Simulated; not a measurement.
**CdF2: the band gap under zero-point and thermal motion**

Aim: by how much do lattice vibrations shift the gap of CdF2 at 0 K and on heating? The cell was relaxed beforehand at this level; its volume lies 4.9 % under that of the starting entry.

Program: an electronic-structure code. Level of theory: DFT LDA, scalar-relativistic, plane waves, PAW; PAW set soft_1. Results are calculated unless marked as measured.

### Step 1. The starting structure

The structure is cubic, space group Fm-3m (No. 225). The conventional cell has a = 5.298 Å, b = 5.298 Å, c = 5.298 Å, α = 90.00°, β = 90.00°, γ = 90.00°. Nearest to Cd lie 8 F at 2.29 Å. Nearest to F lie 4 Cd at 2.29 Å. Farther neighbours and most contacts between anions are not listed.

### Step 2. Tighter thresholds

The runs that follow take small differences, which need a base closer to rest than an ordinary relaxation gives.

input.yaml

```yaml
crystal:
  lattice:
    - [0.0, 2.6489442907, 2.6489442907]
    - [2.6489442907, 0.0, 2.6489442907]
    - [2.6489442907, 2.6489442907, 0.0]
  atoms:
    - { symbol: Cd, position: [0.0, 0.0, 0.0] }
    - { symbol: F, position: [0.25, 0.25, 0.25] }
    - { symbol: F, position: [0.75, 0.75, 0.75] }
kpoints:
  mp_grid: { grid: [8, 8, 8] }
hamiltonian:
  xc: lda
  pseudopotentials: { kind: paw, paw: { folder: soft_1 }, xc_functional: pbe }
scf:
  occupations: { method: fixed }
output:
  forces: true
  stress: true
  eigenvalues: true
  write_density: true
  write_potential: true
  elf: true
  volumetric_format: npy
relax:
  adjacent_minimum: "off"
  f_tol: 0.001
  max_steps: 60
  cell: { stress_tol: 0.01 }
```

Run with:

```bash
$ dft run input.yaml --threads 4 --pin off --max-ram 10240MiB --backend cpu --events-out ev --progress --plain --runs-dir out
```

Numbers of over 12 decimals in the logs are rounded to 6 here.

The program printed:

```text
Engine: dft, aarch64-unknown-linux-gnu
Pseudopotentials: kind: paw
Pseudopotential: Cd, paw, valence charge 20, recommended cutoff 420 eV (normal), soft_1/Cd.paw
Pseudopotential: F, paw, valence charge 7, recommended cutoff 420 eV (normal), soft_1/F.paw
Functional definition: SPW92
  exchange = slater_x
  correlation = pw_c
Crystal: 3 atoms, lattice volume = 37.175 Å³
Basis set: ecut = 420 eV, 725 PW (Γ)
Bands: 21, of which v1, the nominal top of the filled ones, is band 17 counted from 1 (16 counted from 0)
Symmetry: 48 space group operations
Space group: Fm-3m (ITA 225), of the structure as read, at distance tolerance 3.3e-5 Å
k-points: 29 of 512
Non-local potential: Cd, projectors of the file, l = 0: 3, l = 1: 2, l = 2: 2, l = 3: 1
Non-local potential: F, projectors of the file, l = 0: 2, l = 1: 2, l = 2: 1
PAW form: soft (Blöchl's): semilocal exchange-correlation on the pseudo side does not see the compensation charge
PAW frozen core: Cd, regenerated for the run's functional, and the local potential with it (the file was generated under x = pbe(κ = 0.804, μ = 0.219515), c = pbe(β = 0.066725))
PAW frozen core: F, regenerated for the run's functional, and the local potential with it (the file was generated under x = pbe(κ = 0.804, μ = 0.219515), c = pbe(β = 0.066725))
PAW one-centre angular grid: Cd, 590 points (default); XC on 64 Gauss nodes
PAW one-centre angular grid: F, 110 points (default); XC on 64 Gauss nodes
Initial density: superposition of atomic densities (chi_scale 0.1, normalization cell, long waves kept (reshape's long-wave potential 0.00 eV rms))
Initial wavefunctions: pseudopotential atomic-orbital guess
Functional: x = slater, c = lda
SCF iter   1: F=—  HF=-9711.953285 eV  |F-HF|=—  |Δ(HF+E_count)|=         —  Δρ=2.30e-1  dr2=1.67e1  ethr=3.10e-3  ⟨swp⟩=4.6  Hψ=2278  notcnv=0  defer=51
preconditioner: auto → none  [insulator: Δε(μ)=0.262 eV  Ē_g=17.395 eV  n_scr=14 (ndim 8)  ℏωp=31.1 eV  f_vac=0.081  ε∞_Penn≈4.2]
SCF iter   2: F=—  HF=-9707.940402 eV  |F-HF|=—  |Δ(HF+E_count)|=    4.01e0  Δρ=1.48e-1  dr2=4.89e0  ethr=3.10e-3  ⟨swp⟩=3.9  Hψ=1716  notcnv=0  defer=53
SCF iter   3: F=—  HF=-9706.417544 eV  |F-HF|=—  |Δ(HF+E_count)|=    1.52e0  Δρ=2.02e-2  dr2=7.07e-2  ethr=3.10e-3  ⟨swp⟩=3.0  Hψ=1354  notcnv=0  defer=6
SCF iter   4: F=—  HF=-9706.411496 eV  |F-HF|=—  |Δ(HF+E_count)|=   6.05e-3  Δρ=5.11e-3  dr2=2.82e-3  ethr=2.08e-4  ⟨swp⟩=3.0  Hψ=1365  notcnv=0  defer=56
SCF iter   5: F=—  HF=-9706.414033 eV  |F-HF|=—  |Δ(HF+E_count)|=   2.54e-3  Δρ=7.07e-4  dr2=1.03e-4  ethr=8.30e-6  ⟨swp⟩=2.3  Hψ=1165  notcnv=0  defer=56
SCF iter   6: F=—  HF=-9706.414122 eV  |F-HF|=—  |Δ(HF+E_count)|=   8.89e-5  Δρ=3.91e-4  dr2=4.04e-5  ethr=3.03e-7  ⟨swp⟩=2.0  Hψ=1143  notcnv=0  defer=45
SCF iter   7: F=—  HF=-9706.414110 eV  |F-HF|=—  |Δ(HF+E_count)|=   1.23e-5  Δρ=7.92e-5  dr2=1.83e-6  ethr=1.19e-7  ⟨swp⟩=2.4  Hψ=1062  notcnv=0
SCF iter   8: F=-9706.414109 eV  HF=-9706.414109 eV  |F-HF|=2.85e-8  |Δ(HF+E_count)|=   5.44e-7  Δρ=1.14e-5  dr2=3.88e-8  ethr=2.94e-10  ⟨swp⟩=6.7  Hψ=4325  notcnv=0
SCF 1 converged in 8 iterations: F = -9706.414109 eV  dr2 = 3.88e-8
  greatest PAW one-centre occupation: 1.000 electrons in one spin orbital (limit 2), on the Cd atom at site 0 (counted from 0), in its partial waves of l = 0
relax step   1: F+E_penalty+E_count = -9706.41410893 eV  Δ(F+E_penalty+E_count) = +0.000e0 eV  max|allowed force component| = 5.397e-18 eV/Å  Δτ_max = 0.0000 Å  P = -0.008 GPa  Ω = 37.175 Å³  (8 SCF iters, dr2 threshold 1.00e-7 eV, accepted)
Initial density: handed on by an earlier stage of this run
Initial wavefunctions: pseudopotential atomic-orbital guess (no wavefunctions were taken with the density)
iter 1 solved again at ethr=1.88e-8 eV; its pass at ethr=3.10e-3 eV (dr2=6.40e-6 eV) is discarded
SCF iter   1: F=—  HF=-9706.414113 eV  |F-HF|=—  |Δ(HF+E_count)|=         —  Δρ=1.14e-5  dr2=3.89e-8  ethr=1.88e-8  ⟨swp⟩=3.0  Hψ=3903  notcnv=0  defer=55
preconditioner: auto → none  [insulator: Δε(μ)=2.989 eV  Ē_g=16.594 eV  n_scr=14 (ndim 8)  ℏωp=31.1 eV  f_vac=0.121  ε∞_Penn≈4.5]
SCF iter   2: F=—  HF=-9706.414109 eV  |F-HF|=—  |Δ(HF+E_count)|=   3.63e-6  Δρ=6.65e-6  dr2=6.67e-9  ethr=1.14e-10  ⟨swp⟩=2.0  Hψ=986  notcnv=0  defer=6
SCF iter   3: F=—  HF=-9706.414109 eV  |F-HF|=—  |Δ(HF+E_count)|=   1.86e-9  Δρ=1.56e-6  dr2=6.60e-10  ethr=1.96e-11  ⟨swp⟩=2.0  Hψ=986  notcnv=0  defer=6
SCF iter   4: F=—  HF=-9706.414109 eV  |F-HF|=—  |Δ(HF+E_count)|=  1.36e-10  Δρ=7.40e-7  dr2=1.10e-10  ethr=1.94e-12  ⟨swp⟩=2.4  Hψ=864  notcnv=0  defer=6
SCF iter   5: F=—  HF=-9706.414109 eV  |F-HF|=—  |Δ(HF+E_count)|=  3.09e-11  Δρ=7.79e-8  dr2=1.30e-12  ethr=1.00e-12  ⟨swp⟩=1.0  Hψ=620  notcnv=0  defer=6
SCF iter   6: F=-9706.414109 eV  HF=-9706.414109 eV  |F-HF|=1.82e-12  |Δ(HF+E_count)|=    0.00e0  Δρ=1.40e-8  dr2=4.17e-14  ethr=1.00e-12  ⟨swp⟩=6.1  Hψ=2504  notcnv=0
SCF 2 converged in 6 iterations: F = -9706.414109 eV  dr2 = 4.17e-14
relax step   2: F+E_penalty+E_count = -9706.41410895 eV  Δ(F+E_penalty+E_count) = -1.711e-8 eV  max|allowed force component| = 7.324e-18 eV/Å  Δτ_max = 0.0000 Å  P = -0.008 GPa  Ω = 37.175 Å³  stress off target by 7.62e-3 GPa  SCF on the basis re-selected at this cell (its energy is not comparable with the rows above)  (6 SCF iters)
basis re-selected at this cell: Δ(F+E_penalty+E_count) = -1.711e-8 eV, ΔP = +0.000 GPa vs the last step (what re-selecting the basis moved, of the pressure what is left beyond the Pulay correction that the steps carried, after the strain that the cell walked since its last selection, with what the two solves' SCF thresholds leave and, on support functions, any second-order correction that the steps lacked; it is no m [...]
SCF converged after 6 iterations
Free energy (F): -9706.414109 eV
Harris-Foulkes:  -9706.414109 eV  (|F-HF|=1.82e-12)
Internal energy: -9706.414109 eV  (E = F + TS)
E sigma→0 (E₀):  -9706.414109 eV
Fermi energy:    6.790792 eV
--- Per-component energies (eV) ---
  E_band       = -467.650280
  E_kinetic    = 834.285728
  E_local      = -4165.008948  (includes V_loc(G=0)·N_el)
  E_nonlocal   = 310.079053
  E_hartree    = 1826.804413
  E_xc         = -305.342262
  E_vxc        = -389.983769  (∫ρ·V_xc dr)
  E_paw        = -4349.840875  (= ΣΔE_a)
  E_vpaw       = -710.632944  (= ΣTr[D̂ρ^β])
  E_aug_tail   = 0.001786  (compensation charges beyond the density's cutoff)
  E_ewald      = -3858.386077
  E_core_change = 0.993073  (= ΣΔE_core)
  E_smearing   = -0.000000  (= −TS)
  E_closure    = -0.000000  (closes the sum)
  Σ components = -9706.414109   (vs F -9706.414109, Δ=0.00e0)
--- Forces (eV/Å), atoms counted from 1 ---
  atom   1  Cd    -0.00000000    -0.00000000    -0.00000000
  atom   2  F      0.00000000     0.00000000    -0.00000000
  atom   3  F      0.00000000    -0.00000000     0.00000000
  max |Σ_I F_I| component: 1.39e-17 eV/Å
--- Stress (GPa, compression-positive) ---
       -0.007620       0.000000      -0.000000
       -0.000000      -0.007620       0.000000
        0.000000       0.000000      -0.007620
  P = ⅓ Tr σ = -0.0076 GPa (-0.076 kbar)
--- Band table (eV; the first three rows and the last of 29) ---
  k-point 0: bands = [... 13 lower, 5.6372, 6.3852, 6.3852, 6.3852, 9.7795, 19.3227, 19.3227, 19.3227]
  k-point 1: bands = [... 13 lower, 5.5438, 6.2312, 6.3764, 6.3764, 10.3940, 18.5970, 19.5788, 19.5788]
  k-point 2: bands = [... 13 lower, 5.2524, 5.6229, 6.3901, 6.3901, 11.7611, 17.4212, 20.2460, 20.2460]
  k-point 28: bands = [... 13 lower, 5.1271, 5.1271, 6.0473, 6.7908, 15.0257, 17.9862, 18.5376, 18.5376]
--- Relaxed structure (1 steps of the walk, 1 accepted, 1 SCFs on fresh bases) ---
  F+E_penalty+E_count = -9706.41410895 eV   max|allowed force component| = 7.324e-18 eV/Å   (the final SCF, on the basis selected at the relaxed cell)
  cell:  # Å, volume = 37.1748 Å³
    - [0.0, 2.6489442907, 2.6489442907]
    - [2.6489442907, 0.0, 2.6489442907]
    - [2.6489442907, 2.6489442907, 0.0]
  atoms:
    - { symbol: Cd, position: [0.0, 0.0, 0.0] }
    - { symbol: F, position: [0.250000, 0.250000, 0.250000] }
    - { symbol: F, position: [0.75, 0.75, 0.75] }
```

It took 1.1 s on 4 threads of Arm Neoverse V1, shared host; peak memory 0.3 GiB; 3.7 s of CPU time.

Little changed from the start: no atom moved by 0.005 Å and no cell edge by 0.1 %.

Numbers from this step:

- free energy: -9706.4141 eV
- pressure: -0.007620 GPa
- energy per atom: -3235.4714 eV
- volume per atom: 12.39 Å³/atom
- VBM k: 0.25, -0.5, -0.25
- CBM k: 0, 0, 0
- gap on the ground-state mesh: 2.989 eV
- direct gap on the ground-state mesh: 3.394 eV

Electrostatic potential energy in the ac plane of a cell with a along [110], b along [-110] and c along [001] of the cube at fractional y = 0.000, with atoms of Cd and F within 0.2 Å of it. With pseudopotentials it is smooth inside the atoms' cores, unlike the true potential.

Ten even steps from '_' (-34 eV) to '@' (14 eV), each cell a mean:
```
::--++%%@@@@@@%%++--::::==##@@@@@@@@**==::
--==##%%##**##%%##==--==++%%%%****%%%%++==
####%%##::__::##%%##**##%%@@==____++@@%%##
@@@@@@##..__..##@@@@@@@@@@@@--____--@@@@@@
@@@@@@@@==::==@@@@@@@@@@@@@@##::--##@@@@@@
@@@@@@@@@@%%@@@@@@@@@@@@@@@@@@%%@@@@@@@@@@
@@@@@@@@@@@@@@@@@@@@@@@@@@@@@@@@@@@@@@@@@@
@@@@@@@@@@@@@@@@@@@@@@@@@@@@@@@@@@@@@@@@@@
@@@@@@@@##**%%@@@@@@@@@@@@@@@@****@@@@@@@@
@@@@@@%%::__::%%@@@@@@@@@@@@++..__++@@@@@@
%%@@@@**____..##@@@@%%%%@@@@--____--@@@@%%
++**%%%%==::==%%%%**++++##%%**::::**%%##++
--==**%%@@%%@@%%**------==##@@%%@@@@##==--
..--++%%@@@@@@%%==::..::--**@@@@@@@@**--::
```
Columns run along a (7.5 Å; values clipped at the 3rd and 97th percentile), rows up along c (5.3 Å), edges of the conventional cell, whose origin can differ from the input's. Atoms in or near the plane, at fractional coordinates: Cd at (0.00, 0.00), Cd at (0.50, 0.00), F at (0.25, 0.25), F at (0.75, 0.25), F at (0.25, 0.75), F at (0.75, 0.75).

ELF in the ac plane of a cell with a along [110], b along [-110] and c along [001] of the cube at fractional y = 0.000, with atoms of Cd and F within 0.2 Å of it. It is the smooth field of the valence electrons, not physical close to the nuclei.

Ten even steps from '_' (0.00) to '@' (0.89), each cell a mean:
```
%%++--....::::..--**%%##==....::::..::==##
==--..--##%%**--..--====::..++####++..::==
::....**%%##%%**::..::....==%%%%%%%%--..::
____--##%%**%%##--______..++%%####%%++..__
____::**%%%%%%**::______..==%%%%%%%%==..__
____..--++**++--__________::==****==..____
__________..__________________....________
______..::::::..____________..::::..______
____..++##%%##++..________--**####**--____
____--##%%##%%##--______..++%%%%%%%%++..__
..__::##%%**%%##::__......++%%####%%++....
--::..++%%%%%%==..::--::..::##%%%%##::..::
**==::::==**==..::==**++--..--++++::..--++
@@**--..__..__..--**@@%%==::__....__::==%%
```
Columns run along a (7.5 Å), rows up along c (5.3 Å), edges of the conventional cell, whose origin can differ from the input's. Atoms in or near the plane, at fractional coordinates: Cd at (0.00, 0.00), Cd at (0.50, 0.00), F at (0.25, 0.25), F at (0.75, 0.25), F at (0.25, 0.75), F at (0.75, 0.75).

Valence density in the ac plane of a cell with a along [110], b along [-110] and c along [001] of the cube at fractional y = 0.000, with atoms of Cd and F within 0.2 Å of it. It is the smooth field of the valence electrons, not physical close to the nuclei.

Ten steps, logarithmic in the rise over the least value, from '0' (0 e/Å³) to '9' (22 e/Å³), each cell a mean:
```
974111114798621111268
652234322566322442246
221367631222125775212
001478731000025885200
000256520000014664100
000122210000001221000
000001000000000000000
000011100000000110000
000134310000012442100
001367631000025775200
111478731111125885211
432356522344224664224
863122213687522222257
984111115899631111369
```
Columns run along a (7.5 Å), rows up along c (5.3 Å), edges of the conventional cell, whose origin can differ from the input's. Atoms in or near the plane, at fractional coordinates: Cd at (0.00, 0.00), Cd at (0.50, 0.00), F at (0.25, 0.25), F at (0.75, 0.25), F at (0.25, 0.75), F at (0.75, 0.75).

### Step 3. Curvature at the band edges

The curvature is taken from levels at small steps around each extremum, in 13 directions and at two step lengths.

input.yaml, the sections that differ from step 2:

```yaml
scf:
  occupations: { method: gaussian, width: 0.01 }
  n_extra_bands: 9
output:
  eigenvalues: true
  eigenstates:
    kpoints:
      - [0.0, 0.0, 0.0]
      - [0.0, 0.003372741, 0.003372741]
      - [0.003372741, 0.0, 0.003372741]
      - [0.003372741, 0.003372741, 0.0]
      - [0.002384888, 0.002384888, 0.004769776]
      - [-0.002384888, 0.002384888, 0.0]
      - [0.002384888, 0.004769776, 0.002384888]
      - [-0.002384888, 0.0, 0.002384888]
      [... 151 more points cut here ...]
checkpoint:
  read: start.run
  write: ck
  compress: false
  write_wavefunctions: false
  write_every: 100000
# crystal, kpoints, hamiltonian: as in step 2
# relax: removed
```

The program printed:

```text
[...]
Crystal: 3 atoms, lattice volume = 37.175 Å³
Basis set: ecut = 420 eV, 725 PW (Γ)
Bands: 26, of which v1, the nominal top of the filled ones, is band 17 counted from 1 (16 counted from 0)
Symmetry: 48 space group operations
[...]
k-points: 29 of 512
[...]
Stability of the state it starts from, as read at its close in the unpolarized treatment: not read negative (Ritz values of 1 − χ₀K, real part plus size of imaginary part, from 1.1 to 2.4, by its mixing steps under the symmetry group of the SCF that read it)
[...]
SCF iter   1: F=—  HF=-9706.414109 eV  |F-HF|=—  |Δ(HF+E_count)|=         —  Δρ=1.63e-7  dr2=3.06e-12  ethr=1.42e-8  ⟨swp⟩=3.0  Hψ=5342  notcnv=0
eigensolver tolerance schedule: the retry pair's looser diagonalisation over-reported the residual by 1584360.50 of it (diagonalisation noise at an unbounded share of the residual, at the tolerance the schedule requests for it); recorded, not acted on — ethr = c·dr2/N_el stays at c = 1.0e-1
[...]
SCF iter   2: F=-9706.414109 eV  HF=-9706.414109 eV  |F-HF|=5.46e-12  |Δ(HF+E_count)|=  4.00e-11  Δρ=1.97e-7  dr2=6.83e-12  ethr=1.00e-12  ⟨swp⟩=3.7  Hψ=2053  notcnv=0
SCF 1 converged in 2 iterations: F = -9706.414109 eV  dr2 = 6.83e-12
[...]
NSCF: frozen V_eff on 159 k-points
SCF converged after 2 iterations
Free energy (F): -9706.414109 eV
[...]
Internal energy: -9706.414109 eV  (E = F + TS)
E sigma→0 (E₀):  -9706.414109 eV
Fermi energy:    8.285157 eV
[...]
--- Band table (eV; the first three rows and the last of 29) ---
  k-point 0: bands = [... 13 lower, 5.6372, 6.3852, 6.3852, 6.3852, 9.7795, 19.3227, 19.3227, 19.3227, ... 5 higher]
  k-point 1: bands = [... 13 lower, 5.5438, 6.2312, 6.3764, 6.3764, 10.3940, 18.5970, 19.5788, 19.5788, ... 5 higher]
  k-point 2: bands = [... 13 lower, 5.2524, 5.6229, 6.3901, 6.3901, 11.7611, 17.4212, 20.2460, 20.2460, ... 5 higher]
  k-point 28: bands = [... 13 lower, 5.1271, 5.1271, 6.0473, 6.7908, 15.0257, 17.9862, 18.5376, 18.5376, ... 5 higher]
```

It took 2.1 s on 4 threads; peak memory 0.31 GiB.

Numbers from this step:

- gap: 2.989 eV
- least direct gap at the extrema: 3.394 eV

Principal masses from central differences at 0.008 and 0.03 1/Å; none where several bands meet, where no mass tensor could be fitted or where the gap at the point is too small for a parabola. Band extrema:

| band | point | k1 | k2 | k3 | valleys in the zone | degeneracy | E - E_VBM (eV) | direct gap there (eV) | m1 (m_e) | m2 (m_e) | m3 (m_e) | DOS mass of one valley (m_e) | conductivity mass (m_e) | non-parabolicity (1/eV) |
| --- | --- | --- | --- | --- | --- | --- | --- | --- | --- | --- | --- | --- | --- | --- |
| conduction | Γ | 0 | 0 | 0 | 1 | 1 | 2.989 | 3.394 | 0.369 | 0.369 | 0.369 | 0.369 | 0.369 | - |
| valence | W | 0.25 | -0.5 | -0.25 | 6 | 1 | 0 | 8.235 | 2.17 | 2.17 | 6.45 | 3.12 | 2.78 | - |
| valence | Γ | 0 | 0 | 0 | 1 | 3 | -0.4055 | 3.394 | - | - | - | - | - | - |

Cartesian directions of the cell. Directional masses, by row:

| band | point | branch from the edge | offset from the edge (eV) | m along 100 (m_e) | m along 010 (m_e) | m along 001 (m_e) | m along 110 (m_e) | m along 101 (m_e) | m along 011 (m_e) | m along 111 (m_e) |
| --- | --- | --- | --- | --- | --- | --- | --- | --- | --- | --- |
| conduction | Γ | 1 | 0 | 0.369 | 0.369 | 0.369 | 0.369 | 0.369 | 0.369 | 0.369 |
| valence | W | 1 | 0 | 2.17 | 6.47 | 2.17 | 3.24 | 2.17 | 3.25 | 2.78 |
| valence | Γ | 1 | 0 | 16.7 | 16.7 | 16.7 | - | - | - | 16 |
| valence | Γ | 2 | 0 | 5.69 | 5.69 | 5.69 | 5.44 | 5.44 | 5.44 | 16 |
| valence | Γ | 3 | 0 | 5.69 | 5.69 | 5.69 | 4.35 | 4.35 | 4.35 | 3.36 |

The band alignment (eV, zero at the valence-band maximum):

|  | energy (eV) |
| --- | --- |
| conduction Γ | 2.99 |
| valence W | 0.00 |
| valence Γ | -0.41 |
| valence Γ | -0.41 |
| valence Γ | -0.41 |

The refined gap is 2.989 eV, within a few meV of the value on the ground-state mesh.

(Continued in part 2 of 5.)

[Launcher and loader lines and one remark on files are left out of these logs.]

[Logs are printed without paths, hosts, clocks, repeated set-up lines and the standing remarks that a program may print on its own settings, such as how far it seeks lower states.]

[Hosts, paths, dates, database ids (printed as entryN), source tags and the programs' standing remarks are cut or masked in the printed files.]
